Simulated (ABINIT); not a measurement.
Two runs on CdF2 (Fm-3m).

```xyz
3
Lattice="0.0000 2.6940 2.6940 2.6940 0.0000 2.6940 2.6940 2.6940 0.0000" Properties=species:S:1:pos:R:3 pbc="T T T"
Cd    0.0000    0.0000    0.0000
F     1.3470    1.3470    1.3470
F     4.0410    4.0410    4.0410
```

The cell and positions come from the Crystallography Open Database and are kept as given unless a step says otherwise.

The first (ABINIT, G0W0 on PBE, norm-conserving files, 4×4×4 mesh, 119 bands, screening to 163.3 eV, Godby-Needs plasmon pole) moved the gap on the mesh from 3.12 eV to 5.31 eV.

**Question.** What gap does the second give (ABINIT, evGW0 on PBE, norm-conserving files, 4×4×4 mesh, 119 bands, screening to 163.3 eV, Godby-Needs plasmon pole, carried to self-consistency)?

5.71 eV, that is +0.40 eV from the first. Updating the levels in G widens the gap a little.

The 4×4×4 mesh is coarse for this cell, which bears on the long-range parts of exchange and screening.

A d shell, filled or nearly so, lies near the gap. One-shot GW converges very slowly in bands there, not always from below, and on a semilocal start the gap tends to come out low; starts rich in exact exchange can overshoot instead.

Measured cost of this study's runs, whether or not they are used above (ABINIT, PBE, CdF2, 3 atoms, cutoff 47 Ha), all on 4 MPI ranks of Arm Neoverse V1, shared host:

| run | k-mesh | bands | screening cutoff | frequencies | runs | wall time |
| --- | --- | --- | --- | --- | --- | --- |
| SCF | 6×6×6 | – | – | – | 1 | 17 s |
| states at fixed density | 4×4×4 | 127 | – | – | 1 | 1.7 min |
| screening | 4×4×4 | 119 | 6 Ha | plasmon pole | 1 | 44 s |
| G0W0 self-energy | 4×4×4 | 119 | 6 Ha | plasmon pole | 1 | 9.5 s |
| evGW0 self-energy, one cycle | 4×4×4 | 119 | 6 Ha | plasmon pole | 4 | 3.1 min each |

Each time is that of one step. Some steps read the files of earlier runs, which need not all be listed here.

[Paths, hosts, dates, memory and timing lines, banners, echoed tables and standing remarks are left out of the program output.]

[Logs are printed without paths, hosts, clocks, repeated set-up lines and the standing remarks that a program may print on its own settings, such as how far it seeks lower states.]

[Runs of the session that timed out or met a known fault of the program may be left out.]

[Hosts, paths, dates, database ids (printed as entryN), source tags and the programs' standing remarks are cut or masked in the printed files.]

[G0W0 gaps are taken among the corrected bands and points alone; a level outside them can change the order at an edge.]

[Where the unnamed code stands beside ABINIT at settings called matched, ABINIT's density can come from a denser mesh and the files from another edition; pairs whose starting gaps differed by over 0.03 eV were left out, so agreement reads better than it is.]
